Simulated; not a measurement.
# N_C-V_Si in SiC (F-43m), charge −1

How does the lattice of SiC (F-43m) respond to N_C-V_Si at charge −1, and which states lie at the filling edge? The model is a cell of 64 host atoms with 1 site emptied and 1 N put on a site of the host.

Program: an electronic-structure code. Level of theory: plane-wave PAW DFT, r2SCAN; relaxation and single points of a defect supercell at fixed charge in a uniform background. Results are calculated unless marked as measured.

## 1. The structure

The cell holds 63 atoms: 31 Si, 31 C and 1 N. Cell: a = 8.713 Å, b = 8.713 Å, c = 8.713 Å, α = 90.0°, β = 90.0°, γ = 90.0°. It derives from SiC (space group F-43m). Nearest the centre at fractional (0.438, 0.438, 0.438): N8 at 0.94 Å, C46 at 2.37 Å, C53 at 2.37 Å, C31 at 2.37 Å, Si19 at 2.37 Å, Si34 at 2.37 Å, Si12 at 2.37 Å, C15 at 3.22 Å. The cell carries charge −1.

The host's dielectric constants go in as inputs: 7.06 for the electrons alone, 10.43 with the ions, computed on the host (DFPT, PBEsol, on the r2SCAN cell), and a cell off the functional's own equilibrium shifts the ionic part.

The cell's shortest repeat is 8.7 Å.

The run is spin-polarised, with the moment locked to 2 μB.

## 2. Geometry, r2SCAN

Each atom starts 0.05 Å or so off its site in a random direction: a symmetric start keeps its symmetry, and would miss off-centre moves and Jahn–Teller distortions. Forces are taken at the zone centre alone. The cell holds 1 electron more than the neutral one, with a uniform background that keeps it neutral on the whole. The moment is locked at 2 μB to get this spin state; other moments, where tried, are runs of their own.

qm1_M2.relax_smeared/input.yaml

```yaml
crystal:
  lattice:
    - [8.71259865, 0.0, 0.0]
    - [0.0, 0.0, -8.71259865]
    - [0.0, 8.71259865, 0.0]
  atoms:
    - { symbol: Si, position: [0.0, 0.0, 0.0] }
    - { symbol: Si, position: [0.0, 0.25, 0.25] }
    - { symbol: Si, position: [0.25, 0.0, 0.25] }
    - { symbol: Si, position: [0.25, 0.25, 0.0] }
    - { symbol: C, position: [0.125, 0.125, 0.375] }
    - { symbol: C, position: [0.125, 0.375, 0.125] }
    - { symbol: C, position: [0.375, 0.125, 0.125] }
    - { symbol: "N", position: [0.375, 0.375, 0.375] }
    - { symbol: Si, position: [0.0, 0.0, 0.5] }
    - { symbol: Si, position: [0.0, 0.25, 0.75] }
    - { symbol: Si, position: [0.25, 0.0, 0.75] }
    - { symbol: Si, position: [0.25, 0.25, 0.5] }
    - { symbol: C, position: [0.125, 0.125, 0.875] }
    - { symbol: C, position: [0.125, 0.375, 0.625] }
    - { symbol: C, position: [0.375, 0.125, 0.625] }
    - { symbol: C, position: [0.375, 0.375, 0.875] }
    - { symbol: Si, position: [0.0, 0.5, 0.0] }
    - { symbol: Si, position: [0.0, 0.75, 0.25] }
    - { symbol: Si, position: [0.25, 0.5, 0.25] }
    - { symbol: Si, position: [0.25, 0.75, 0.0] }
    - { symbol: C, position: [0.125, 0.625, 0.375] }
    - { symbol: C, position: [0.125, 0.875, 0.125] }
    - { symbol: C, position: [0.375, 0.625, 0.125] }
    - { symbol: C, position: [0.375, 0.875, 0.375] }
    - { symbol: Si, position: [0.0, 0.5, 0.5] }
    - { symbol: Si, position: [0.0, 0.75, 0.75] }
    - { symbol: Si, position: [0.25, 0.5, 0.75] }
    - { symbol: Si, position: [0.25, 0.75, 0.5] }
    - { symbol: C, position: [0.125, 0.625, 0.875] }
    - { symbol: C, position: [0.125, 0.875, 0.625] }
    - { symbol: C, position: [0.375, 0.625, 0.625] }
    - { symbol: C, position: [0.375, 0.875, 0.875] }
    - { symbol: Si, position: [0.5, 0.0, 0.0] }
    - { symbol: Si, position: [0.5, 0.25, 0.25] }
    - { symbol: Si, position: [0.75, 0.0, 0.25] }
    - { symbol: Si, position: [0.75, 0.25, 0.0] }
    - { symbol: C, position: [0.625, 0.125, 0.375] }
    - { symbol: C, position: [0.625, 0.375, 0.125] }
    - { symbol: C, position: [0.875, 0.125, 0.125] }
    - { symbol: C, position: [0.875, 0.375, 0.375] }
    - { symbol: Si, position: [0.5, 0.0, 0.5] }
    - { symbol: Si, position: [0.5, 0.25, 0.75] }
    - { symbol: Si, position: [0.75, 0.0, 0.75] }
    - { symbol: Si, position: [0.75, 0.25, 0.5] }
    - { symbol: C, position: [0.625, 0.125, 0.875] }
    - { symbol: C, position: [0.625, 0.375, 0.625] }
    - { symbol: C, position: [0.875, 0.125, 0.625] }
    - { symbol: C, position: [0.875, 0.375, 0.875] }
    - { symbol: Si, position: [0.5, 0.5, 0.0] }
    - { symbol: Si, position: [0.5, 0.75, 0.25] }
    - { symbol: Si, position: [0.75, 0.5, 0.25] }
    - { symbol: Si, position: [0.75, 0.75, 0.0] }
    - { symbol: C, position: [0.625, 0.625, 0.375] }
    - { symbol: C, position: [0.625, 0.875, 0.125] }
    - { symbol: C, position: [0.875, 0.625, 0.125] }
    - { symbol: C, position: [0.875, 0.875, 0.375] }
    - { symbol: Si, position: [0.5, 0.75, 0.75] }
    - { symbol: Si, position: [0.75, 0.5, 0.75] }
    - { symbol: Si, position: [0.75, 0.75, 0.5] }
    - { symbol: C, position: [0.625, 0.625, 0.875] }
    - { symbol: C, position: [0.625, 0.875, 0.625] }
    - { symbol: C, position: [0.875, 0.625, 0.625] }
    - { symbol: C, position: [0.875, 0.875, 0.875] }
  host:
    repeats: [2, 2, 2]
    atoms:
      - { symbol: Si, position: [0.0, 0.0, 0.0] }
      - { symbol: Si, position: [0.0, 0.5, 0.5] }
      # ... 6 more atoms of the perfect host
total_charge: -1
basis:
  ecutwfc: 500
  xc_grid: 2
hamiltonian:
  xc: r2scan
kpoints:
  mp_grid: { grid: [1, 1, 1] }
magnetization:
  spin_polarized: true
  initial_magnetization: 2
  spin_locking: { lock_magnetization: hard }
scf:
  occupations: { method: fermi_dirac, width: 0.01 }
  max_iter: 100
output:
  forces: true
  charged_corrections:
    epsilon: 7.06
    static_epsilon: 10.43
    defect_position: [0.4375, 0.4375, 0.4375]
relax:
  f_tol: 0.01
  max_steps: 80
  random_displacement: { amplitude: 0.05, seed: 9486 }
checkpoint:
  write: "../qm1_M2.relax_smeared.run"
  compress: false
  write_wavefunctions: true
  write_every: 100000
```

Run with:

```
dft run input.yaml --threads 4 --pin off --max-ram 9420MiB --backend cpu --events-out ev --progress --plain --runs-dir out
```

Numbers of over 12 decimals in the logs are rounded to 6 here.

Output:

```text
[... repeated set-up lines and file paths are left out, and long positions are rounded to six places ...]
Warning: This run holds its total moment fixed (magnetization.spin_locking.lock_magnetization: hard) and mixes its density by anderson or broyden (scf.mixing.algorithm, typed or taken by auto). [...]
Engine: dft, aarch64-unknown-linux-gnu
Pseudopotentials: kind: paw
Pseudopotential: Si, paw, valence charge 4, recommended cutoff 500 eV (meta_gga), Si.paw
Pseudopotential: C, paw, valence charge 4, recommended cutoff 500 eV (meta_gga), C.paw
Pseudopotential: N, paw, valence charge 5, recommended cutoff 500 eV (meta_gga), N.paw
Functional definition: r2SCAN
  parameter k0 = 0.174
  parameter k1 = 0.065
  parameter a1 = 4.9479
  exchange = r2scan_x(k0 = k0, k1 = k1, a1 = a1)
  correlation = r2scan_c
Crystal: 63 atoms, lattice volume = 661.368 Å³
Basis set: ecut = 500 eV, 16831 PW (Γ), exchange–correlation on 128×128×128 points (8 copies of the dense FFT grid, shifted against one another)
Bands: 191, of which v1, the nominal top of the filled ones, is band 127 counted from 1 (126 counted from 0)
Symmetry: 1 space group operations
k-points: 1
Non-local potential: Si, projectors of the file, l = 0: 2, l = 1: 2, l = 2: 2
Non-local potential: C, projectors of the file, l = 0: 2, l = 1: 2, l = 2: 1
Non-local potential: N, projectors of the file, l = 0: 2, l = 1: 2, l = 2: 1
PAW form: soft (Blöchl's): semilocal exchange-correlation on the pseudo side does not see the compensation charge
PAW frozen core: Si, regenerated for the run's functional (the file was generated under x = pbe(κ = 0.804, μ = 0.219515), c = pbe(β = 0.066725))
PAW frozen core: C, regenerated for the run's functional (the file was generated under x = pbe(κ = 0.804, μ = 0.219515), c = pbe(β = 0.066725))
PAW frozen core: N, regenerated for the run's functional (the file was generated under x = pbe(κ = 0.804, μ = 0.219515), c = pbe(β = 0.066725))
PAW one-centre angular grid: Si, 302 points (default); XC on 160 Gauss nodes
PAW one-centre angular grid: C, 302 points (default); XC on 239 of its mesh's 2573 points in the sphere
PAW one-centre angular grid: N, 302 points (default); XC on 160 Gauss nodes
Initial density: superposition of atomic densities (chi_scale 0.1, normalization cell, long waves kept (reshape's long-wave potential 0.29 eV rms))
Starting moments: Σ|m| = 2 μB on 63 of 63 sites
Initial wavefunctions: pseudopotential atomic-orbital guess
Functional: x = r2scan, c = r2scan; τ floored in thin density (d = 2e-4 eV/Å³)
SCF iter   1: F=—  HF=-28037.357517 eV  |F-HF|=—  |Δ(HF+E_count)|=         —  Δρ=7.45e-2 (↑7.30e-2 ↓7.45e-2)  dr2=1.84e2  dr2_τ=4.78e0  dr2_m=6.16e-1  M=2.000 μB ∫|m|=2.020 μB  β_m=1.20  ethr=3.10e-3  ⟨swp⟩=6.0  Hψ=1752  notcnv=0  defer=62
preconditioner: auto → Resta (q_TF=auto, 2.326 Å⁻¹)  ε∞=3.9  [insulator: Δε(μ)=0.179 eV  Ē_g=13.482 eV  σ=0.010 eV  W_gap=1.00  n_scr=146 (ndim 8)  ℏωp=23.0 eV  f_vac=0.000  D(μ)=0.03/eV (n_scr^D=0)  ε∞_Penn≈3.9]
spin=Collinear: Resta preconditioning applied to the charge; magnetization (m = ρ↑ − ρ↓) channel mixes plain (no charge-response kernel on spin).
SCF iter   2: F=—  HF=-28004.810210 eV  |F-HF|=—  |Δ(HF+E_count)|=    3.25e1  Δρ=4.35e-2 (↑4.27e-2 ↓4.35e-2)  dr2=5.77e1  dr2_τ=4.74e-1  dr2_m=3.30e-1  M=2.000 μB ∫|m|=2.302 μB  β_m=1.20  ethr=3.10e-3  ⟨swp⟩=3.5  Hψ=719  notcnv=0  defer=115  κ⁻¹=1.0e0(r=1)
SCF iter   3: F=—  HF=-27994.613789 eV  |F-HF|=—  |Δ(HF+E_count)|=    1.02e1  Δρ=1.92e-2 (↑1.92e-2 ↓1.89e-2)  dr2=8.04e0  dr2_τ=7.96e-2  dr2_m=1.17e-1  M=2.000 μB ∫|m|=2.529 μB  β_m=1.20  ethr=3.10e-3  ⟨swp⟩=3.5  Hψ=630  notcnv=0  defer=115  κ⁻¹=1.5e-1(r=2)
SCF iter   4: F=—  HF=-27995.060734 eV  |F-HF|=—  |Δ(HF+E_count)|=   4.47e-1  Δρ=1.12e-2 (↑1.12e-2 ↓1.11e-2)  dr2=1.94e0  dr2_τ=1.20e-2  dr2_m=7.64e-3  M=2.000 μB ∫|m|=2.430 μB  β_m=1.20  ethr=3.10e-3  ⟨swp⟩=2.5  Hψ=567  notcnv=0  defer=115  κ⁻¹=1.0e-2(r=3)
SCF iter   5: F=—  HF=-27995.330912 eV  |F-HF|=—  |Δ(HF+E_count)|=   2.70e-1  Δρ=5.74e-3 (↑5.62e-3 ↓5.74e-3)  dr2=5.02e-1  dr2_τ=3.90e-3  dr2_m=3.54e-3  M=2.000 μB ∫|m|=2.360 μB  β_m=1.20  ethr=7.63e-4  ⟨swp⟩=2.0  Hψ=462  notcnv=0  defer=115  κ⁻¹=3.5e-3(r=4)
SCF iter   6: F=—  HF=-27995.427346 eV  |F-HF|=—  |Δ(HF+E_count)|=   9.64e-2  Δρ=1.57e-3 (↑1.29e-3 ↓1.57e-3)  dr2=4.68e-2  dr2_τ=4.06e-4  dr2_m=2.36e-3  M=2.000 μB ∫|m|=2.340 μB  β_m=1.20  ethr=1.98e-4  ⟨swp⟩=3.0  Hψ=534  notcnv=0  defer=115  κ⁻¹=4.5e-4(r=5)
SCF iter   7: F=—  HF=-27995.434199 eV  |F-HF|=—  |Δ(HF+E_count)|=   6.85e-3  Δρ=8.15e-4 (↑6.86e-4 ↓8.15e-4)  dr2=1.62e-2  dr2_τ=1.03e-4  dr2_m=1.48e-4  M=2.000 μB ∫|m|=2.339 μB  β_m=1.20  ethr=1.84e-5  ⟨swp⟩=2.5  Hψ=494  notcnv=0  defer=115  κ⁻¹=1.2e-4(r=6)
SCF iter   8: F=—  HF=-27995.434906 eV  |F-HF|=—  |Δ(HF+E_count)|=   7.07e-4  Δρ=3.59e-4 (↑3.52e-4 ↓3.59e-4)  dr2=1.95e-3  dr2_τ=3.25e-5  dr2_m=9.02e-5  M=2.000 μB ∫|m|=2.341 μB  β_m=1.20  ethr=6.36e-6  ⟨swp⟩=3.0  Hψ=506  notcnv=0  defer=115  κ⁻¹=2.0e-5(r=7)
SCF iter   9: F=—  HF=-27995.436345 eV  |F-HF|=—  |Δ(HF+E_count)|=   1.44e-3  Δρ=2.54e-4 (↑2.46e-4 ↓2.54e-4)  dr2=9.44e-4  dr2_τ=7.59e-6  dr2_m=9.27e-6  M=2.000 μB ∫|m|=2.340 μB  β_m=1.20  ethr=7.67e-7  ⟨swp⟩=2.0  Hψ=602  notcnv=0  defer=115  κ⁻¹=2.2e-6(r=8)
SCF iter  10: F=—  HF=-27995.436590 eV  |F-HF|=—  |Δ(HF+E_count)|=   2.46e-4  Δρ=1.10e-4 (↑1.06e-4 ↓1.10e-4)  dr2=1.51e-4  dr2_τ=1.52e-6  dr2_m=5.56e-6  M=2.000 μB ∫|m|=2.340 μB  β_m=1.20  ethr=3.72e-7  ⟨swp⟩=2.5  Hψ=504  notcnv=0  defer=115  κ⁻¹=1.9e-6(r=8)
SCF iter  11: F=—  HF=-27995.436684 eV  |F-HF|=—  |Δ(HF+E_count)|=   9.33e-5  Δρ=3.94e-5 (↑3.50e-5 ↓3.94e-5)  dr2=2.43e-5  dr2_τ=3.29e-7  dr2_m=1.59e-6  M=2.000 μB ∫|m|=2.340 μB  β_m=1.20  ethr=5.93e-8  ⟨swp⟩=2.0  Hψ=521  notcnv=0  defer=115  κ⁻¹=5.0e-6(r=8)
SCF iter  12: F=—  HF=-27995.436694 eV  |F-HF|=—  |Δ(HF+E_count)|=   1.04e-5  Δρ=1.50e-5 (↑1.36e-5 ↓1.50e-5)  dr2=4.19e-6  dr2_τ=2.97e-8  dr2_m=7.09e-8  M=2.000 μB ∫|m|=2.339 μB  β_m=1.20  ethr=9.56e-9  ⟨swp⟩=2.5  Hψ=505  notcnv=0  defer=115  κ⁻¹=4.2e-6(r=8)
SCF iter  13: F=-27995.436692 eV  HF=-27995.436693 eV  |F-HF|=8.57e-7  |Δ(HF+E_count)|=   1.24e-6  Δρ=9.17e-6 (↑7.92e-6 ↓9.17e-6)  dr2=1.37e-6  dr2_τ=1.12e-8  dr2_m=3.66e-8  M=2.000 μB ∫|m|=2.339 μB  ethr=9.84e-10  ⟨swp⟩=4.0  Hψ=960  notcnv=0
SCF 1 converged in 13 iterations: F = -27995.436692 eV  dr2 = 1.37e-6
  greatest PAW one-centre occupation: 0.800 electrons in one spin orbital (limit 2), on the N atom at site 7 (counted from 0), in its partial waves of l = 0
[...]
SCF iter   4: F=—  HF=-27999.019855 eV  |F-HF|=—  |Δ(HF+E_count)|=   4.57e-5  Δρ=2.97e-5 (↑2.83e-5 ↓2.97e-5)  dr2=1.90e-5  dr2_τ=9.04e-8  dr2_m=2.88e-7  M=2.000 μB ∫|m|=2.324 μB  β_m=1.20  ethr=4.91e-8  ⟨swp⟩=2.0  Hψ=471  notcnv=0  defer=116  κ⁻¹=1.1e-2(r=3)
SCF iter   5: F=—  HF=-27999.020675 eV  |F-HF|=—  |Δ(HF+E_count)|=   8.20e-4  Δρ=1.29e-5 (↑1.21e-5 ↓1.29e-5)  dr2=2.40e-6  dr2_τ=2.90e-8  dr2_m=1.11e-7  M=2.000 μB ∫|m|=2.324 μB  β_m=1.20  ethr=7.48e-9  ⟨swp⟩=2.0  Hψ=494  notcnv=0  defer=116  κ⁻¹=4.8e-3(r=4)
SCF iter   6: F=—  HF=-27999.020676 eV  |F-HF|=—  |Δ(HF+E_count)|=   1.16e-6  Δρ=8.28e-6 (↑6.43e-6 ↓8.28e-6)  dr2=1.02e-6  dr2_τ=8.23e-9  dr2_m=3.44e-8  M=2.000 μB ∫|m|=2.324 μB  β_m=1.20  ethr=9.45e-10  ⟨swp⟩=2.0  Hψ=481  notcnv=0  defer=116  κ⁻¹=5.6e-4(r=5)
SCF iter   7: F=—  HF=-27999.020676 eV  |F-HF|=—  |Δ(HF+E_count)|=   2.67e-7  Δρ=5.07e-6 (↑5.07e-6 ↓5.02e-6)  dr2=4.79e-7  dr2_τ=2.12e-9  dr2_m=1.27e-9  M=2.000 μB ∫|m|=2.324 μB  β_m=1.20  ethr=4.01e-10  ⟨swp⟩=2.0  Hψ=499  notcnv=0  defer=116  κ⁻¹=1.5e-4(r=6)
SCF iter   8: F=—  HF=-27999.020677 eV  |F-HF|=—  |Δ(HF+E_count)|=   1.89e-7  Δρ=1.91e-6 (↑1.40e-6 ↓1.91e-6)  dr2=5.04e-8  dr2_τ=6.64e-10  dr2_m=3.38e-9  M=2.000 μB ∫|m|=2.324 μB  β_m=1.20  ethr=3.94e-11  ⟨swp⟩=2.5  Hψ=1237  notcnv=0  κ⁻¹=2.3e-5(r=7)
SCF iter   9: F=-27999.020677 eV  HF=-27999.020677 eV  |F-HF|=3.46e-9  |Δ(HF+E_count)|=   2.19e-8  Δρ=7.04e-7 (↑5.96e-7 ↓7.04e-7)  dr2=9.57e-9  dr2_τ=6.32e-11  dr2_m=2.78e-10  M=2.000 μB ∫|m|=2.324 μB  ethr=1.98e-11  ⟨swp⟩=4.0  Hψ=903  notcnv=0
SCF 6 converged in 9 iterations: F = -27999.020677 eV  dr2 = 9.57e-9
relax step   6: F+E_penalty+E_count = -27999.02067661 eV  Δ(F+E_penalty+E_count) = -3.196e-4 eV  max|allowed force component| = 8.861e-3 eV/Å  Δτ_max = 0.0085 Å  (9 SCF iters, accepted)
NSCF: frozen V_eff on 1 k-points
the band table was solved once a step of the walk had ended and its energy, with any forces and stress, was formed, with the checks that follow a solve (2078 applications of the Hamiltonian). They found nothing against the state; [...]
iter 1 solved again at ethr=3.78e-12 eV; its pass at ethr=3.10e-3 eV (dr2=9.59e-9 eV) is discarded
SCF iter   1: F=—  HF=-27999.020677 eV  |F-HF|=—  |Δ(HF+E_count)|=         —  Δρ=7.04e-7 (↑5.97e-7 ↓7.04e-7)  dr2=9.56e-9  dr2_τ=6.31e-11  dr2_m=2.78e-10  M=2.000 μB ∫|m|=2.324 μB  β_m=1.20  ethr=3.78e-12  ⟨swp⟩=1.0  Hψ=1062  notcnv=0
SCF iter   2: F=-27999.020677 eV  HF=-27999.020677 eV  |F-HF|=2.26e-9  |Δ(HF+E_count)|=   3.07e-9  Δρ=4.98e-7 (↑4.42e-7 ↓4.98e-7)  dr2=5.20e-9  dr2_τ=2.62e-11  dr2_m=3.38e-11  M=2.000 μB ∫|m|=2.324 μB  ethr=3.77e-12  ⟨swp⟩=3.0  Hψ=645  notcnv=0
SCF 7 converged in 2 iterations: F = -27999.020677 eV  dr2 = 5.20e-9
NSCF: frozen V_eff on 1 k-points
the band table was solved once a step of the walk had ended and its energy, with any forces and stress, was formed, with the checks that follow a solve (1437 applications of the Hamiltonian). They found nothing against the state; [...]
SCF converged after 2 iterations
Stability not checked: this state was not tested for a lower state beside it, because the mixer in use, unlike msr1, does not test its closes by its own steps (another_mixer; see scf.mixing.algorithm and scf.lower_state_search)
Magnetization: 2.0000 μB (128.0000 up, 126.0000 down)
Absolute magnetization: 2.3283 μB (∫|ρ↑−ρ↓|, with the PAW one-centre terms)
Spin contamination: 0.0249 ħ² per cell (⟨S²⟩ above its minimum at these occupations)
Per-site moments (μB) at R_I (Å): [(-2.4238677998741033e-5, 0.776369), (-0.00037583, 0.776771), (-0.000375806, 0.776766), [... 60 left out ...]
Free energy (F): -27999.020677 eV
Harris-Foulkes:  -27999.020677 eV  (|F-HF|=2.26e-9)
Internal energy: -27999.020677 eV  (E = F + TS)
E sigma→0 (E₀):  -27999.020677 eV
Fermi energy:    10.265902 (↑ 10.214416, ↓ 10.272441) eV
--- Per-component energies (eV) ---
  E_band       = 736.286452
  E_kinetic    = 4376.663023
  E_local      = -3668.289687  (includes V_loc(G=0)·N_el)
  E_nonlocal   = 1606.755902
  E_hartree    = 1161.265166
  E_xc         = -3209.747263
  E_vxc        = -3773.320708  (∫ρ·V_xc dr)
  E_paw        = -19360.459617  (= ΣΔE_a)
  E_vpaw       = -306.300252  (= ΣTr[D̂ρ^β])
  E_aug_tail   = 0.000275  (compensation charges beyond the density's cutoff)
  E_vtau       = 178.247592  (kinetic-family band-sum trace: ∫τ·v_τ [+ j·A + Jᵃ·Aᵃ] dr)
  E_ewald      = -8902.041503
  E_core_change = -3.166973  (= ΣΔE_core)
  E_smearing   = -0.000000  (= −TS)
  E_closure    = 0.000000  (closes the sum)
  E_deformation_potential = -17.694122  (in the stress; not in F)
  Σ components = -27999.020677   (vs F -27999.020677, Δ=0.00e0)
--- Forces (eV/Å), atoms counted from 1 ---
  atom   1  Si     0.00022937     0.00039686    -0.00038507
  atom   2  Si     0.00052508     0.00023497     0.00004980
  [... 5 atoms left out ...]
  atom   8  N      0.00045557     0.00123569    -0.00127283
  [... 3 atoms left out ...]
  atom  12  Si    -0.00016407    -0.00216932     0.00082292
  [... 2 atoms left out ...]
  atom  15  C      0.00140089     0.00121200    -0.00081228
  [... 3 atoms left out ...]
  atom  19  Si    -0.00106705    -0.00066328     0.00123663
  [... 11 atoms left out ...]
  atom  31  C     -0.00400059     0.00269825    -0.00294928
  [... 2 atoms left out ...]
  atom  34  Si    -0.00161959    -0.00034576     0.00069745
  [... 2 atoms left out ...]
  atom  37  C      0.00050629     0.00148377    -0.00072564
  [... 8 atoms left out ...]
  atom  46  C      0.00381877     0.00247218     0.00345759
  [... 4 atoms left out ...]
  atom  51  Si     0.00422368    -0.00579990     0.00681514
  [... 1 atom left out ...]
  atom  53  C      0.00381667    -0.00371380    -0.00217308
  [... 10 atoms left out ...]
  max |Σ_I F_I| component: 6.16e-3 eV/Å
--- Charged-cell corrections in eV (Makov–Payne, q = -1.000 e, ε = 10.430) ---
  F (periodic)     = -27999.020677  (uncorrected; the corrections below are reported, never added to it)
  E_corr1          = +0.224799  (monopole, q²α_M/2εL)
  F Makov-Payne    = -27998.795877  (F + E_corr1; no measured alignment; for a localised charge, not one spread in a band: unchecked)
  no potential alignment in this run, which stands beside a crystal: run the host's input off dft write-host-input, and read the two finished runs by dft place-levels (neither reads a slab, a wire or a sheet, whose cell leaves a vacuum)
--- Band table (eV) ---
  k-point 0 ↑: bands = ["-7.7455", "-6.8387", "-5.5226", "-5.5224", [... 183 left out ...] "18.5393", "18.6084", "18.6085", "18.6158"]
  k-point 0 ↓: bands = ["-7.7380", "-6.8092", "-5.5062", "-5.5061", [... 183 left out ...] "18.5607", "18.6333", "18.6509", "18.6510"]
--- Relaxed structure (6 steps of the walk, 5 accepted, 0 SCFs on fresh bases) ---
  F+E_penalty+E_count = -27999.02067661 eV   max|allowed force component| = 8.861e-3 eV/Å
  atoms:
    - { symbol: Si, position: [0.000141, -5.006914263387897e-5, -0.000300] }
    - { symbol: Si, position: [-0.000138, 0.249816, 0.249563] }
    [... 5 atoms left out ...]
    - { symbol: N, position: [0.357682, 0.357483, 0.357230] }
    [... 3 atoms left out ...]
    - { symbol: Si, position: [0.251749, 0.251560, 0.494423] }
    [... 2 atoms left out ...]
    - { symbol: C, position: [0.375183, 0.127511, 0.622150] }
    [... 3 atoms left out ...]
    - { symbol: Si, position: [0.251752, 0.494671, 0.251304] }
    [... 11 atoms left out ...]
    - { symbol: C, position: [0.365164, 0.637132, 0.636880] }
    [... 2 atoms left out ...]
    - { symbol: Si, position: [0.494864, 0.251554, 0.251299] }
    [... 2 atoms left out ...]
    - { symbol: C, position: [0.622596, 0.127508, 0.374737] }
    [... 8 atoms left out ...]
    - { symbol: C, position: [0.637332, 0.364967, 0.636890] }
    [... 4 atoms left out ...]
    - { symbol: Si, position: [0.748375, 0.500103, 0.252415] }
    [... 1 atom left out ...]
    - { symbol: C, position: [0.637342, 0.637160, 0.364698] }
    [... 10 atoms left out ...]
```

It took 83 s on 4 threads of Arm Neoverse V2, shared host; peak memory 1.4 GiB; 5.4 min of CPU time.

The steps of the relaxation:

| step | energy less that of the first step (eV) | largest force component (eV/Å) |
| --- | --- | --- |
| 1 | 0.0000 | 3.3329 |
| 2 | -2.6635 | 1.7075 |
| 3 | -3.5751 | 0.1673 |
| 4 | -3.5732 | 0.1772 |
| 5 | -3.5837 | 0.0271 |
| 6 | -3.5840 | 0.0089 |

Relaxation step 4 was tried and not accepted.

The atoms that moved most (Å, from the sites as typed, ahead of the random displacement, the mean shift of all atoms taken out):

| atom | dx | dy | dz | length |
| --- | --- | --- | --- | --- |
| N8 | -0.153 | -0.153 | 0.153 | 0.264 |
| C53 | 0.106 | -0.088 | -0.106 | 0.173 |
| C46 | 0.106 | 0.106 | 0.087 | 0.173 |
| C31 | -0.087 | 0.106 | -0.106 | 0.173 |
| Si19 | 0.014 | 0.014 | 0.046 | 0.050 |
| Si12 | 0.014 | -0.046 | -0.014 | 0.050 |
| Si34 | -0.046 | 0.013 | -0.013 | 0.050 |
| C21 | 0.022 | 0.000 | 0.023 | 0.031 |

The largest force component ends at 0.0089 eV/Å, within the tolerance of 0.01 eV/Å. The energy fell by 3.58 eV, counted from the randomly displaced start.

The atoms nearest to the centre after the run:

| atom | distance (Å) |
| --- | --- |
| N8 | 1.208 |
| Si12 | 2.343 |
| Si19 | 2.345 |
| Si34 | 2.347 |
| C31 | 2.538 |
| C46 | 2.539 |
| C53 | 2.542 |
| C14 | 3.189 |
| C15 | 3.190 |
| C21 | 3.191 |
| C37 | 3.193 |
| C23 | 3.193 |
| Si27 | 3.194 |
| C38 | 3.194 |
| Si42 | 3.195 |
| Si28 | 3.195 |

(Continued in part 2 of 2.)

[Logs are printed without paths, hosts, clocks, repeated set-up lines and the standing remarks that a program may print on its own settings, such as how far it seeks lower states.]

[Hosts, paths, dates, database ids (printed as entryN), source tags and the programs' standing remarks are cut or masked in the printed files.]

[A defect's name tells the site on which it was built; relaxed atoms can leave that site.]

[For some hosts the program warned that the k-mesh of the response run may be too coarse for force constants and the static dielectric constant; such warnings are not shown here.]
